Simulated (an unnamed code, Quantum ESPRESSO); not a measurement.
# Polarisability and absorbance of two-dimensional ZnBr2 (model structure), part 2 of 4

Wanted: the polarisability per area and the absorbance of a ZnBr2 (model structure) sheet. The cell was made here by substitution or stacking, whether or not such a phase is known. The cell is first relaxed with the unnamed code.

Quantum ESPRESSO 7.5; DFT, PBE, plane waves with norm-conserving potentials (PseudoDojo), scalar-relativistic, independent-particle optical response without local fields and without the non-local commutator.

So far: Set-up; Relaxation.

## (3) Ground state

First the ground state: is it a metal or has it a gap?

This step: DFT, PBE, plane waves with norm-conserving potentials (PseudoDojo), scalar-relativistic, ground state (Quantum ESPRESSO 7.5).

The cell differs from the one that the last finished run ended in (c 29.665 → 18.668 Å).

File scf.in:

```
&control
  calculation = 'scf'
  prefix = 'x'
  outdir = './tmp'
  pseudo_dir = './'
  verbosity = 'high'
/
&system
  ibrav = 0
  nat = 3
  ntyp = 2
  ecutwfc = 90
  occupations = 'smearing'
  smearing = 'fd'
  degauss = 0.003675
  nbnd = 21
/
&electrons
  conv_thr = 1e-09
  electron_maxstep = 100
/
ATOMIC_SPECIES
  Br 1.0 Br.upf
  Zn 1.0 Zn.upf
CELL_PARAMETERS angstrom
  3.912066314600 0.000000000000 0.000000000000
  0.000000000000 3.912066314600 0.000000000000
  0.000000000000 0.000000000000 18.667500000000
ATOMIC_POSITIONS crystal
  Br 0.500000000000 1.000000000000 0.579358906500
  Br 0.000000000000 0.500000000000 0.420641093500
  Zn 0.000000000000 1.000000000000 0.500000000000
K_POINTS automatic
  6 6 1 0 0 0
```

Run with:

```bash
mpirun -n 4 pw.x -nk 4 -in scf.in
```

The program printed:

```text
for quantum simulation of materials; please cite

     using ibrav=0 with symmetry is DISCOURAGED, use correct ibrav instead

     G-vector sticks info
     --------------------
     sticks:   dense  smooth     PW     G-vecs:    dense   smooth      PW
     Sum        1565    1565    437               222497   222497   33397

     Using Slab Decomposition

     bravais-lattice index     =            0
     lattice parameter (alat)  =       7.3927  a.u.
     unit-cell volume          =    1927.9474 (a.u.)^3
     number of atoms/cell      =            3
     number of atomic types    =            2
     number of electrons       =        34.00
     number of Kohn-Sham states=           21
     kinetic-energy cutoff     =      90.0000  Ry
     charge density cutoff     =     360.0000  Ry
     scf convergence threshold =      1.0E-09
     mixing beta               =       0.7000
     number of iterations used =            8  plain     mixing
     Exchange-correlation= PBE
                           (   1   4   3   4   0   0   0)

     celldm(1)=   7.392734  celldm(2)=   0.000000  celldm(3)=   0.000000
     celldm(4)=   0.000000  celldm(5)=   0.000000  celldm(6)=   0.000000

     crystal axes: (cart. coord. in units of alat)
               a(1) = (   1.000000   0.000000   0.000000 )
               a(2) = (   0.000000   1.000000   0.000000 )
               a(3) = (   0.000000   0.000000   4.771775 )

     reciprocal axes: (cart. coord. in units 2 pi/alat)
               b(1) = (  1.000000  0.000000  0.000000 )
               b(2) = (  0.000000  1.000000  0.000000 )
               b(3) = (  0.000000  0.000000  0.209566 )

     ./Br.upf
     Pseudo is Norm-conserving + core correction, Zval =  7.0
     Generated using ONCVPSP code by D. R. Hamann
     Using radial grid of 1098 points,  6 beta functions with:
                l(1) =   0
                l(2) =   0
                l(3) =   1
                l(4) =   1
                l(5) =   2
                l(6) =   2

     ./Zn.upf
     Pseudo is Norm-conserving + core correction, Zval = 20.0
     Generated using ONCVPSP code by D. R. Hamann
     Using radial grid of 1326 points,  6 beta functions with:
                l(1) =   0
                l(2) =   0
                l(3) =   1
                l(4) =   1
                l(5) =   2
                l(6) =   2

     atomic species   valence    mass     pseudopotential
     Br                7.00     1.00000     Br( 1.00)
     Zn               20.00     1.00000     Zn( 1.00)

      8 Sym. Ops. (no inversion) found

                                    s                        frac. trans.

     [... symmetry matrices left out ...]
   Cartesian axes

     site n.     atom                  positions (alat units)
         1        Br     tau(   1) = (   0.5000000   1.0000000   2.7645703  )
         2        Br     tau(   2) = (   0.0000000   0.5000000   2.0072046  )
         3        Zn     tau(   3) = (   0.0000000   1.0000000   2.3858875  )

   Crystallographic axes

     site n.     atom                  positions (cryst. coord.)
         1        Br     tau(   1) = (  0.5000000  1.0000000  0.5793589  )
         2        Br     tau(   2) = (  0.0000000  0.5000000  0.4206411  )
         3        Zn     tau(   3) = (  0.0000000  1.0000000  0.5000000  )

     number of k points=    10  Fermi-Dirac smearing, width (Ry)=  0.0037
                       cart. coord. in units 2pi/alat
        k(    1) = (   0.0000000   0.0000000   0.0000000), wk =   0.0555556
        k(    2) = (   0.0000000   0.1666667   0.0000000), wk =   0.2222222
        k(    3) = (   0.0000000   0.3333333   0.0000000), wk =   0.2222222
        k(    4) = (   0.0000000  -0.5000000   0.0000000), wk =   0.1111111
        k(    5) = (   0.1666667   0.1666667   0.0000000), wk =   0.2222222
        k(    6) = (   0.1666667   0.3333333   0.0000000), wk =   0.4444444
        k(    7) = (   0.1666667  -0.5000000   0.0000000), wk =   0.2222222
        k(    8) = (   0.3333333   0.3333333   0.0000000), wk =   0.2222222
        k(    9) = (   0.3333333  -0.5000000   0.0000000), wk =   0.2222222
        k(   10) = (  -0.5000000  -0.5000000   0.0000000), wk =   0.0555556

                       cryst. coord.
        k(    1) = (   0.0000000   0.0000000   0.0000000), wk =   0.0555556
        k(    2) = (   0.0000000   0.1666667   0.0000000), wk =   0.2222222
        k(    3) = (   0.0000000   0.3333333   0.0000000), wk =   0.2222222
        k(    4) = (   0.0000000  -0.5000000   0.0000000), wk =   0.1111111
        k(    5) = (   0.1666667   0.1666667   0.0000000), wk =   0.2222222
        k(    6) = (   0.1666667   0.3333333   0.0000000), wk =   0.4444444
        k(    7) = (   0.1666667  -0.5000000   0.0000000), wk =   0.2222222
        k(    8) = (   0.3333333   0.3333333   0.0000000), wk =   0.2222222
        k(    9) = (   0.3333333  -0.5000000   0.0000000), wk =   0.2222222
        k(   10) = (  -0.5000000  -0.5000000   0.0000000), wk =   0.0555556

     Dense  grid:   222497 G-vectors     FFT dimensions: (  45,  45, 216)

     Initial potential from superposition of free atoms

     starting charge      33.9998, renormalised to      34.0000

     negative rho (up, down):  1.672E-05 0.000E+00
     Starting wfcs are   18 randomized atomic wfcs +    3 random wfcs

     Self-consistent Calculation

     iteration #  1     ecut=    90.00 Ry     beta= 0.70
     Davidson diagonalization with overlap

------------------
     ethr =  1.00E-02,  avg # of iterations =  6.2

     Threshold (ethr) on eigenvalues was too large:
     Diagonalizing with lowered threshold

     Davidson diagonalization with overlap

------------------
     ethr =  2.92E-04,  avg # of iterations =  4.2

     negative rho (up, down):  3.600E-06 0.000E+00

     total energy              =    -481.17608064 Ry
     estimated scf accuracy    <       0.09736884 Ry

     iteration #  2     ecut=    90.00 Ry     beta= 0.70
     Davidson diagonalization with overlap

------------------
     ethr =  2.86E-04,  avg # of iterations =  2.2

     negative rho (up, down):  1.962E-06 0.000E+00

     total energy              =    -481.19889871 Ry
     estimated scf accuracy    <       0.07391968 Ry

     iteration #  3     ecut=    90.00 Ry     beta= 0.70
     Davidson diagonalization with overlap

------------------
     ethr =  2.17E-04,  avg # of iterations =  3.0

     negative rho (up, down):  4.267E-07 0.000E+00

     total energy              =    -481.21563648 Ry
     estimated scf accuracy    <       0.00145252 Ry

     iteration #  4     ecut=    90.00 Ry     beta= 0.70
     Davidson diagonalization with overlap

------------------
     ethr =  4.27E-06,  avg # of iterations =  6.5

     negative rho (up, down):  5.845E-08 0.000E+00

     total energy              =    -481.21598381 Ry
     estimated scf accuracy    <       0.00014910 Ry

     iteration #  5     ecut=    90.00 Ry     beta= 0.70
     Davidson diagonalization with overlap

------------------
     ethr =  4.39E-07,  avg # of iterations =  2.7

     total energy              =    -481.21601205 Ry
     estimated scf accuracy    <       0.00000496 Ry

     iteration #  6     ecut=    90.00 Ry     beta= 0.70
     Davidson diagonalization with overlap

------------------
     ethr =  1.46E-08,  avg # of iterations =  2.2

     total energy              =    -481.21601290 Ry
     estimated scf accuracy    <       0.00000017 Ry

     iteration #  7     ecut=    90.00 Ry     beta= 0.70
     Davidson diagonalization with overlap

------------------
     ethr =  5.13E-10,  avg # of iterations =  2.6

     total energy              =    -481.21601295 Ry
     estimated scf accuracy    <          8.6E-09 Ry

     iteration #  8     ecut=    90.00 Ry     beta= 0.70
     Davidson diagonalization with overlap

------------------
     ethr =  2.53E-11,  avg # of iterations =  2.4

     End of self-consistent calculation

          k = 0.0000 0.0000 0.0000 ( 27715 PWs)   bands (ev):

  -128.3428 -82.5139 -82.4984 -82.4984 -17.7565 -17.3911  -9.5900  -9.5900
    -9.4475  -9.4144  -9.2358  -7.0613  -5.2050  -5.2050  -4.7009  -4.0294
    -4.0294  -0.5952   1.1484   2.6574   2.7220

     occupation numbers
     1.0000   1.0000   1.0000   1.0000   1.0000   1.0000   1.0000   1.0000
     1.0000   1.0000   1.0000   1.0000   1.0000   1.0000   1.0000   1.0000
     1.0000   0.0000   0.0000   0.0000   0.0000

          k = 0.0000 0.1667 0.0000 ( 27794 PWs)   bands (ev):

  -128.3428 -82.5139 -82.4984 -82.4984 -17.6926 -17.3716  -9.5853  -9.5806
    -9.4173  -9.3803  -9.2513  -7.1700  -5.7572  -5.1196  -4.7441  -4.3760
    -4.0123  -0.1498   1.8384   2.7425   2.9376

     occupation numbers
     1.0000   1.0000   1.0000   1.0000   1.0000   1.0000   1.0000   1.0000
     1.0000   1.0000   1.0000   1.0000   1.0000   1.0000   1.0000   1.0000
     1.0000   0.0000   0.0000   0.0000   0.0000

          k = 0.0000 0.3333 0.0000 ( 27824 PWs)   bands (ev):

  -128.3428 -82.5139 -82.4984 -82.4984 -17.5462 -17.3457  -9.5758  -9.5410
    -9.3581  -9.2919  -9.2816  -7.7094  -6.2291  -5.0963  -4.9370  -4.6608
    -3.9838   0.1772   2.6689   3.2725   3.6018

     occupation numbers
     1.0000   1.0000   1.0000   1.0000   1.0000   1.0000   1.0000   1.0000
     1.0000   1.0000   1.0000   1.0000   1.0000   1.0000   1.0000   1.0000
     1.0000   0.0000   0.0000   0.0000   0.0000

     [... further k points left out ...]

     the Fermi energy is    -2.1759 ev

!    total energy              =    -481.21601295 Ry
     estimated scf accuracy    <          4.0E-10 Ry
     smearing contrib. (-TS)   =      -0.00000000 Ry
     internal energy E=F+TS    =    -481.21601295 Ry

     The total energy is F=E-TS. E is the sum of the following terms:
     one-electron contribution =   -1410.52312201 Ry
     hartree contribution      =     701.79737267 Ry
     xc contribution           =     -65.64606991 Ry
     ewald contribution        =     293.15580630 Ry

     convergence has been achieved in   8 iterations

     XML data file, charge density, pseudopotentials, collected wavefunctions

=------------------------------------------------------------------------------=
   JOB DONE.
=------------------------------------------------------------------------------=
```

Read-outs, printed or worked out from the files:

```
total energy           : -481.2 Ry
gap on the k-mesh      : 3.379 eV
direct gap on the mesh : 3.434 eV
```

There is a gap, 3.38 eV on this mesh (points off the mesh can give less), so no carriers' term is needed.

[end of part 2 of 4]

[Machine, clock, banner and «Message from routine» lines are left out of the logs.]

[Logs are printed without paths, hosts, clocks, repeated set-up lines and the standing remarks that a program may print on its own settings, such as how far it seeks lower states.]

[Hosts, paths, dates, database ids (printed as entryN), source tags and the programs' standing remarks are cut or masked in the printed files.]
